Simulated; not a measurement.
## Magnetic state of EuZn2Sb2 from several starts

Does EuZn2Sb2 prefer parallel or opposed moments?

Program: an electronic-structure code. Level of theory: PBE with U = 6 eV on Eu f; plane-wave spin-polarised DFT, collinear, default PAW files, self-consistent single point. Results are calculated unless marked as measured.

Experimental background.

“Observation of paramagnetic spin-degeneracy lifting in EuZn2Sb2” (2024, arxiv:2407.14481) reports for EuZn2Sb2, trigonal, by SQUID magnetisation (single crystal grown from Zn-Sb flux, 1.72 K): moment (saturated moment per Eu, field in ab plane above 3.4 T) 6.59 μB [field-polarised saturation moment converted from 70 emu/g, not the zero-field ordered …].

## (1) The starting structure

It takes space group P-3m1 (No. 164, trigonal). Conventional cell: a = 4.511 Å, b = 4.511 Å, c = 7.523 Å, α = 90.00°, β = 90.00°, γ = 120.00°. Eu has 6 Sb at 3.29 Å nearest. Nearest to Zn lie 4 Sb at 2.70 to 2.79 Å. Nearest to Sb lie 4 Zn at 2.70 to 2.79 Å and 3 Eu at 3.29 Å. Farther neighbours are not listed.

## (2) Run 1 (ferro +)

A self-consistent run from these starting moments shows which magnetic state they lead to.

All moments start parallel, the simplest order.

input.yaml

```yaml
crystal:
  lattice:
    - [4.5108652591, 0.0, 0.0]
    - [-2.2554326296, 3.9065239075, 0.0]
    - [0.0, 0.0, 7.52254615]
  atoms:
    - { symbol: Eu, position: [0.0, 0.0, 0.0], spin: 7.0 }
    - { symbol: Zn, position: [0.66666667, 0.33333333, 0.36150299] }
    - { symbol: Zn, position: [0.33333333, 0.66666667, 0.63849701] }
    - { symbol: Sb, position: [0.66666667, 0.33333333, 0.73257433] }
    - { symbol: Sb, position: [0.33333333, 0.66666667, 0.26742567] }
magnetization:
  spin_polarized: true
kpoints:
  mp_grid: { grid: [10, 10, 6] }
hamiltonian:
  xc: pbe
  hubbard: { sites: [{ species: Eu, l: f, u_eff: 6.0 }] }
scf:
  occupations: { method: fermi_dirac, width: 0.05 }
  lower_state_search: "off"
checkpoint:
  write: ground.run
  compress: false
  write_wavefunctions: false
  write_every: 100000
```

Run with:

```bash
$ dft run input.yaml --threads 4 --pin off --max-ram 8192MiB --backend cpu --events-out ev --progress --plain --runs-dir out
```

Numbers of over 12 decimals in the logs are rounded to 6 here.

Log:

```text
Eu: projections on atomic orbitals take those of the free atom [Kr 4d10] 4f7 5s2 5p6 5d0 6s2, of charge +0.00 (hamiltonian.pseudopotentials.projection_atoms); the dataset's partial waves leave at most 1.0e-3 of an orbital's norm unspanned inside its sphere
Zn: projections on atomic orbitals take those of the free atom [Ar] 3d10 4s2, of charge +0.00 (hamiltonian.pseudopotentials.projection_atoms); the dataset's partial waves leave at most 6.8e-7 of an orbital's norm unspanned inside its sphere
Sb: projections on atomic orbitals take those of the free atom [Kr] 4d10 5s2 5p3, of charge +0.00 (hamiltonian.pseudopotentials.projection_atoms); the dataset's partial waves leave at most 3.6e-6 of an orbital's norm unspanned inside its sphere
Engine: dft, aarch64-unknown-linux-gnu
Pseudopotentials: kind: paw
Pseudopotential: Eu, paw, valence charge 17, recommended cutoff 420 eV (normal), Eu.paw
Pseudopotential: Zn, paw, valence charge 12, recommended cutoff 420 eV (normal), Zn.paw
Pseudopotential: Sb, paw, valence charge 15, recommended cutoff 420 eV (normal), Sb.paw
Functional definition: PBE
  parameter kappa = 0.804
  parameter beta = 0.066725
  exchange = pbe_x(kappa = kappa, mu = beta*pi^2/3)
  correlation = pbe_c(beta = beta)
Crystal: 5 atoms, lattice volume = 132.561 Å³
Basis set: ecut = 420 eV, 2575 PW (Γ)
Bands: 47, of which v1, the nominal top of the filled ones, is band 36 counted from 1 (35 counted from 0)
Symmetry: 12 space group operations
Space group: P-3m1 (ITA 164), of the structure as read, at distance tolerance 5.1e-5 Å
Magnetic group: BNS 164.85 (UNI 1315), of the structure as read, at distance tolerance 5.1e-5 Å
k-points: 72 of 600
Non-local potential: Eu, projectors of the file, l = 0: 3, l = 1: 2, l = 2: 2, l = 3: 3
Non-local potential: Zn, projectors of the file, l = 0: 2, l = 1: 2, l = 2: 3, l = 3: 1
Non-local potential: Sb, projectors of the file, l = 0: 2, l = 1: 2, l = 2: 2, l = 3: 2
PAW form: soft (Blöchl's): semilocal exchange-correlation on the pseudo side does not see the compensation charge
PAW one-centre angular grid: Eu, 590 points (default); XC on 64 Gauss nodes
PAW one-centre angular grid: Zn, 590 points (default); XC on 64 Gauss nodes
PAW one-centre angular grid: Sb, 590 points (default); XC on 64 Gauss nodes
Initial density: superposition of atomic densities (chi_scale 0.1, normalization cell)
Starting moments: Σ|m| = 7 μB on 1 of 5 sites
Initial wavefunctions: pseudopotential atomic-orbital guess
Functional: x = pbe(κ = 0.804, μ = 0.219515), c = pbe(β = 0.066725)
SCF iter   1: F=—  HF=-28374.730797 eV  |F-HF|=—  |Δ(HF+E_count)|=         —  Δρ=1.79e-1 (↑1.79e-1 ↓1.35e-1)  dr2=6.98e0  dr2_m=2.96e1  M=7.071 μB ∫|m|=7.695 μB  β_m=1.00  ethr=3.10e-3  ⟨swp⟩=7.0  Hψ=28155  notcnv=0
preconditioner: auto → Kerker (q_TF=auto, 2.459 Å⁻¹)  [metal: Δε(μ)=0.017 eV  Ē_g=10.001 eV  σ=0.050 eV  W_gap=0.08  n_scr=34 (ndim 8)  ℏωp=22.6 eV  f_vac=0.016  D(μ)=0.69/eV (n_scr^D=2)]
spin=Collinear: Kerker preconditioning applied to the charge; magnetization (m = ρ↑ − ρ↓) channel mixes plain (no charge-response kernel on spin).
SCF iter   2: F=—  HF=-28366.634948 eV  |F-HF|=—  |Δ(HF+E_count)|=    8.10e0  Δρ=3.42e-2 (↑3.42e-2 ↓1.74e-2)  dr2=2.59e0  dr2_m=6.29e-1  M=7.003 μB ∫|m|=7.415 μB  β_m=1.00  ethr=3.10e-3  ⟨swp⟩=3.0  Hψ=17259  notcnv=0  defer=636
SCF iter   3: F=—  HF=-28369.402824 eV  |F-HF|=—  |Δ(HF+E_count)|=    2.77e0  Δρ=8.38e-3 (↑8.38e-3 ↓6.27e-3)  dr2=7.51e-1  dr2_m=6.61e-3  M=6.994 μB ∫|m|=7.290 μB  β_m=1.00  ethr=3.10e-3  ⟨swp⟩=3.6  Hψ=13096  notcnv=0  defer=639
SCF iter   4: F=—  HF=-28372.264525 eV  |F-HF|=—  |Δ(HF+E_count)|=    2.86e0  Δρ=7.51e-3 (↑7.51e-3 ↓2.73e-3)  dr2=6.37e-2  dr2_m=1.93e-2  M=6.993 μB ∫|m|=7.228 μB  β_m=0.30  ethr=1.06e-3  ⟨swp⟩=3.5  Hψ=15158  notcnv=0  defer=542
SCF iter   5: F=—  HF=-28374.319875 eV  |F-HF|=—  |Δ(HF+E_count)|=    2.06e0  Δρ=4.16e-3 (↑1.87e-3 ↓4.16e-3)  dr2=3.10e-2  dr2_m=7.59e-3  M=6.995 μB ∫|m|=7.228 μB  β_m=1.00  ethr=8.98e-5  ⟨swp⟩=2.8  Hψ=15223  notcnv=0  defer=541
SCF iter   6: F=—  HF=-28375.038439 eV  |F-HF|=—  |Δ(HF+E_count)|=   7.19e-1  Δρ=2.09e-3 (↑1.76e-3 ↓2.09e-3)  dr2=2.01e-2  dr2_m=1.35e-3  M=6.995 μB ∫|m|=7.216 μB  β_m=1.00  ethr=4.37e-5  ⟨swp⟩=2.5  Hψ=12732  notcnv=0  defer=541
SCF iter   7: F=—  HF=-28375.480607 eV  |F-HF|=—  |Δ(HF+E_count)|=   4.42e-1  Δρ=5.41e-3 (↑5.41e-3 ↓8.41e-4)  dr2=3.36e-2  dr2_m=8.92e-3  M=6.992 μB ∫|m|=7.200 μB  β_m=0.30  ethr=2.83e-5  ⟨swp⟩=3.2  Hψ=13339  notcnv=0  defer=541
SCF iter   8: F=—  HF=-28375.604957 eV  |F-HF|=—  |Δ(HF+E_count)|=   1.24e-1  Δρ=1.47e-3 (↑1.47e-3 ↓8.52e-4)  dr2=2.31e-3  dr2_m=1.03e-3  M=6.994 μB ∫|m|=7.210 μB  β_m=1.00  ethr=2.83e-5  ⟨swp⟩=2.5  Hψ=12596  notcnv=0  defer=541
SCF iter   9: F=—  HF=-28375.679086 eV  |F-HF|=—  |Δ(HF+E_count)|=   7.41e-2  Δρ=4.89e-4 (↑3.78e-4 ↓4.89e-4)  dr2=5.68e-4  dr2_m=3.64e-5  M=6.994 μB ∫|m|=7.212 μB  β_m=1.00  ethr=3.25e-6  ⟨swp⟩=2.3  Hψ=11827  notcnv=0  defer=541
SCF iter  10: F=—  HF=-28375.713275 eV  |F-HF|=—  |Δ(HF+E_count)|=   3.42e-2  Δρ=5.56e-4 (↑5.56e-4 ↓2.79e-4)  dr2=4.58e-4  dr2_m=1.31e-4  M=6.994 μB ∫|m|=7.210 μB  β_m=0.30  ethr=8.00e-7  ⟨swp⟩=2.2  Hψ=12022  notcnv=0  defer=541
SCF iter  11: F=—  HF=-28375.729322 eV  |F-HF|=—  |Δ(HF+E_count)|=   1.60e-2  Δρ=4.85e-4 (↑4.85e-4 ↓1.30e-4)  dr2=2.02e-4  dr2_m=8.13e-5  M=6.994 μB ∫|m|=7.210 μB  β_m=0.30  ethr=6.45e-7  ⟨swp⟩=2.0  Hψ=11354  notcnv=0  defer=541
Mixer restart at iter 11: flushing history
spin-set hold released at iteration 11 (settled: charge residual and site-moment steps within their bounds): the magnetisation degrees of freedom join the quasi-Newton model from the next iteration; the mixer history was flushed
SCF iter  12: F=—  HF=-28375.737477 eV  |F-HF|=—  |Δ(HF+E_count)|=   8.16e-3  Δρ=1.84e-4 (↑1.84e-4 ↓1.62e-4)  dr2=2.06e-5  dr2_m=2.78e-5  M=6.994 μB ∫|m|=7.210 μB  β_m=0.65  ethr=2.85e-7  ⟨swp⟩=2.0  Hψ=11284  notcnv=0  defer=541
SCF iter  13: F=—  HF=-28375.746376 eV  |F-HF|=—  |Δ(HF+E_count)|=   8.90e-3  Δρ=7.88e-4 (↑7.88e-4 ↓8.83e-5)  dr2=5.31e-4  dr2_m=2.27e-4  M=6.994 μB ∫|m|=7.207 μB  β_m=0.52  ethr=2.90e-8  ⟨swp⟩=3.3  Hψ=17609  notcnv=0  defer=541
SCF iter  14: F=—  HF=-28375.746040 eV  |F-HF|=—  |Δ(HF+E_count)|=   3.36e-4  Δρ=1.24e-4 (↑1.24e-4 ↓8.63e-5)  dr2=5.28e-6  dr2_m=1.28e-5  M=6.994 μB ∫|m|=7.209 μB  β_m=0.76  ethr=2.90e-8  ⟨swp⟩=2.6  Hψ=13126  notcnv=0  defer=541
SCF iter  15: F=—  HF=-28375.746051 eV  |F-HF|=—  |Δ(HF+E_count)|=   1.10e-5  Δρ=2.85e-5 (↑2.85e-5 ↓1.50e-5)  dr2=1.84e-6  dr2_m=3.94e-7  M=6.994 μB ∫|m|=7.209 μB  β_m=0.88  ethr=7.44e-9  ⟨swp⟩=2.0  Hψ=11322  notcnv=0  defer=541
SCF iter  16: F=—  HF=-28375.746052 eV  |F-HF|=—  |Δ(HF+E_count)|=   1.01e-6  Δρ=1.09e-5 (↑1.09e-5 ↓1.06e-5)  dr2=8.55e-7  dr2_m=2.88e-9  M=6.994 μB ∫|m|=7.209 μB  β_m=0.86  ethr=2.60e-9  ⟨swp⟩=2.0  Hψ=10242  notcnv=0  defer=541
SCF iter  17: F=—  HF=-28375.746052 eV  |F-HF|=—  |Δ(HF+E_count)|=   1.23e-7  Δρ=6.30e-6 (↑6.30e-6 ↓6.11e-6)  dr2=4.61e-7  dr2_m=1.26e-9  M=6.994 μB ∫|m|=7.209 μB  β_m=0.87  ethr=1.20e-9  ⟨swp⟩=2.0  Hψ=8259  notcnv=0  defer=541
SCF iter  18: F=—  HF=-28375.746052 eV  |F-HF|=—  |Δ(HF+E_count)|=   1.97e-7  Δρ=2.39e-6 (↑2.29e-6 ↓2.39e-6)  dr2=1.19e-7  dr2_m=1.08e-10  M=6.994 μB ∫|m|=7.209 μB  β_m=0.92  ethr=6.49e-10  ⟨swp⟩=2.0  Hψ=9158  notcnv=0  defer=541
SCF iter  19: F=-28375.746052 eV  HF=-28375.746052 eV  |F-HF|=5.93e-9  |Δ(HF+E_count)|=   5.86e-8  Δρ=8.23e-7 (↑8.21e-7 ↓8.23e-7)  dr2=1.60e-8  dr2_m=5.13e-11  M=6.994 μB ∫|m|=7.209 μB  ethr=1.41e-10  ⟨swp⟩=13.8  Hψ=26756  notcnv=0
SCF 1 converged in 19 iterations: F = -28375.746052 eV  dr2 = 1.60e-8
  greatest PAW one-centre occupation: 1.000 electrons in one spin orbital (limit 2), on the Eu atom at site 0 (counted from 0), in its partial waves of l = 0
SCF converged after 19 iterations
Magnetization: 6.9940 μB (38.9970 up, 32.0030 down)
Absolute magnetization: 7.2110 μB (∫|ρ↑−ρ↓|, with the PAW one-centre terms)
Spin contamination: 0.0251 ħ² per cell (⟨S²⟩ above its minimum at these occupations)
Per-site moments (μB) at R_I (Å): [(6.934174, 1.357474), (-0.00868946, 1.113252), (-0.00868946, 1.113252), (-0.023522, 1.113252), (-0.023522, 1.113252)]
Free energy (F): -28375.746052 eV
Harris-Foulkes:  -28375.746052 eV  (|F-HF|=5.93e-9)
Internal energy: -28375.743575 eV  (E = F + TS)
E sigma→0 (E₀):  -28375.744814 eV
Entropy (-TS):   -0.002477 eV (-0.495 meV/atom)
Fermi energy:    9.667083 eV
--- Per-component energies (eV) ---
  E_band       = -309.192637
  E_kinetic    = 1028.405370
  E_local      = -8858.520863  (includes V_loc(G=0)·N_el)
  E_nonlocal   = 2432.779723
  E_hartree    = 3810.824350
  E_xc         = -728.305409
  E_vxc        = -499.239542  (∫ρ·V_xc dr)
  E_hubbard    = 0.093907  (on-site DFT+U / exact-exchange correction)
  E_vhub       = -20.780816  (the Hubbard potential's part of the band-sum identity)
  E_paw        = -19199.827928  (= ΣΔE_a)
  E_vpaw       = -2013.480003  (= ΣTr[D̂ρ^β])
  E_aug_tail   = -0.000714  (compensation charges beyond the density's cutoff)
  E_ewald      = -6861.192012
  E_smearing   = -0.002477  (= −TS)
  E_closure    = 0.000000  (closes the sum)
  Σ components = -28375.746052   (vs F -28375.746052, Δ=0.00e0)
Occupation matrices written to <dir>
```

Run time: 24 s. Hardware: 4 threads of Arm Neoverse V2, shared host; peak memory 1.1 GiB.

In the SCF lines HF is the Harris–Foulkes energy and dr2 the Hartree energy of the density residual, in eV; the loop may stop once dr2 is under the threshold and the program's other checks hold. Hψ counts applications of the Hamiltonian.

Site moment by atom:

```csv
atom,site moment (μB)
Eu1,6.93
Zn2,-0.01
Zn3,-0.01
Sb4,-0.02
Sb5,-0.02
```

The run ends ferromagnetic, with moments up to 6.93 μB.

## (3) Run 2 (antiferro q=(0,1/2,0) +−)

Wavevectors q are in fractions of the reciprocal vectors of the first cell as typed.

Opposed moments come next; the k mesh has the same density, so that energies compare.

The cell is doubled to 10 atoms to hold this order.

input.yaml, the sections that differ from step 2:

```yaml
crystal:
  lattice:
    - [4.5108652591, 0.0, 0.0]
    - [-4.5108652592, 7.813047815, 0.0]
    - [0.0, 0.0, 7.52254615]
  atoms:
    - { symbol: Eu, position: [0.0, 0.0, 0.0], spin: 7.0 }
    - { symbol: Eu, position: [0.0, 0.5, 0.0], spin: -7.0 }
    - { symbol: Zn, position: [0.66666667, 0.166666665, 0.36150299] }
    - { symbol: Zn, position: [0.66666667, 0.666666665, 0.36150299] }
    - { symbol: Zn, position: [0.33333333, 0.333333335, 0.63849701] }
    - { symbol: Zn, position: [0.33333333, 0.833333335, 0.63849701] }
    - { symbol: Sb, position: [0.66666667, 0.166666665, 0.73257433] }
    - { symbol: Sb, position: [0.66666667, 0.666666665, 0.73257433] }
    - { symbol: Sb, position: [0.33333333, 0.333333335, 0.26742567] }
    - { symbol: Sb, position: [0.33333333, 0.833333335, 0.26742567] }
kpoints:
  mp_grid: { grid: [10, 5, 6] }
# magnetization, hamiltonian, scf, checkpoint: as in step 2
```

Log:

```text
[...]
Crystal: 10 atoms, lattice volume = 265.122 Å³
Basis set: ecut = 420 eV, 5165 PW (Γ)
Bands: 94, of which v1, the nominal top of the filled ones, is band 71 counted from 1 (70 counted from 0)
Symmetry: 4 space group operations
[...]
k-points: 96 of 300
[...]
Starting moments: Σ|m| = 14 μB on 2 of 10 sites
Starting magnetic order: antiferromagnet; a translation exchanges its spin sublattices: spin-degenerate at every k-point
[...]
SCF iter   1: F=—  HF=-56749.583018 eV  |F-HF|=—  |Δ(HF+E_count)|=         —  Δρ=1.59e-1 (↑1.59e-1 ↓1.59e-1)  dr2=1.40e1  dr2_m=5.92e1  M=0.000 μB ∫|m|=15.154 μB  β_m=1.00  ethr=3.10e-3  ⟨swp⟩=6.0  Hψ=37552  notcnv=0  defer=13
[...]
SCF iter  19: F=-56751.491712 eV  HF=-56751.491712 eV  |F-HF|=9.13e-9  |Δ(HF+E_count)|=   1.58e-7  Δρ=9.07e-7 (↑9.07e-7 ↓9.07e-7)  dr2=3.86e-8  dr2_m=1.34e-10  M=0.000 μB ∫|m|=14.352 μB  ethr=7.04e-11  ⟨swp⟩=3.0  Hψ=22480  notcnv=0
SCF 1 converged in 19 iterations: F = -56751.491712 eV  dr2 = 3.86e-8
[...]
SCF converged after 19 iterations
Magnetization: 0.0000 μB (71.0000 up, 71.0000 down)
Absolute magnetization: 14.3571 μB (∫|ρ↑−ρ↓|, with the PAW one-centre terms)
[...]
Per-site moments (μB) at R_I (Å): [(6.940330, 1.357474), (-6.940330, 1.357474), (0.00240719, 1.113252), (-0.00240719, 1.113252), (-0.00240719, 1.113252), (0.00240719, 1.113252), (-0.00262961, 1.113252), (0.00262961, 1.113252), (0.00262961, 1.113252), (-0.00262961, 1.113252)]
Free energy (F): -56751.491712 eV
[...]
Internal energy: -56751.487202 eV  (E = F + TS)
E sigma→0 (E₀):  -56751.489457 eV
Entropy (-TS):   -0.004509 eV (-0.451 meV/atom)
Fermi energy:    9.670515 eV
[...]
Occupation matrices written to <dir>
```

Run time: 56 s. Hardware: 4 threads; peak memory 3.6 GiB; 3.7 min of CPU time.

Site moment by atom:

```csv
atom,site moment (μB)
Eu1,6.94
Eu2,-6.94
Zn3,0.00
Zn4,0.00
Zn5,0.00
Zn6,0.00
Sb7,0.00
Sb8,0.00
Sb9,0.00
Sb10,0.00
```

The run ends antiferromagnetic, with moments up to 6.94 μB.

## (4) The states side by side

Lowest of the starts tried; no proof of the ground state. Ranking, by row:

```csv
typed order,final state,order kept,energy over the lowest (meV an atom),energy (meV a magnetic atom),largest moment (μB),net moment (μB a cell),atoms
ferro +,ferromagnetic,yes,0,0,6.934,6.994,5
"antiferro q=(0,1/2,0) +-",antiferromagnetic,yes,0.039,0.196,6.94,0,10
```

## (5) Outcome

```json
{
  "lowest state found": "ferromagnetic (typed ferro +)",
  "largest site moment in that state": "6.93 μB",
  "net moment a cell in that state": "6.99 μB",
  "next state": "antiferromagnetic, 0.196 meV a magnetic atom higher"
}
```

What this shows: Of the runs that finished, the ferromagnetic state from the start «ferro +» lies lowest, with moments up to 6.93 μB, 0.20 meV a magnetic atom below the next, an antiferromagnetic state. The two lowest states lie so close that the mesh, the functional or spin–orbit coupling could swap them. The moments on Eu change by no more than 1 % between the orders, so they keep their size. These are free energies at a smearing of 0.05 eV; extrapolated to zero width the step to the next state is 0.0852 meV a magnetic atom.

Caveats: Only free energies at a smearing of 0.05 eV are compared; with states at the Fermi level the differences shift at zero width. Only 2 distinct end states were reached, which is no proof of the ground state: further patterns and wavevectors are not in the ranking. Computed site moments are spin alone, and a bulk measurement is set against the net moment of the parallel state; measured ones hold the orbital part as well. The cell is a computed entry of a database, at its computed volume; whether it is the phase that this substance takes at low temperature was not checked, so the results belong to this structure alone. The program's own search for lower states was off in the run that this rests on. The 4f shell is half filled, so it carries no orbital moment to first order.

Calculation against experiment:

| quantity | measured | PBE with U = 6 eV on Eu f |
| --- | --- | --- |
| moment (net of the parallel state, a Eu) (μB) | 6.59 | 6.99 (+6.1 %) |

Measured values from arxiv:2407.14481 (2024).

How well it matches: The moment is off by +6.1 %. No cell relaxation is part of this session.

[Logs and program files are shortened in this print: banners, set-up blocks, solver, clock and traceback lines can be left out without a mark of their own.]

[Logs are printed without paths, hosts, clocks, repeated set-up lines and the standing remarks that a program may print on its own settings, such as how far it seeks lower states.]

[Hosts, paths, dates, database ids (printed as entryN), source tags and the programs' standing remarks are cut or masked in the printed files.]

[Where a cell is said to come from a database of computed structures, the database is the Materials Project.]
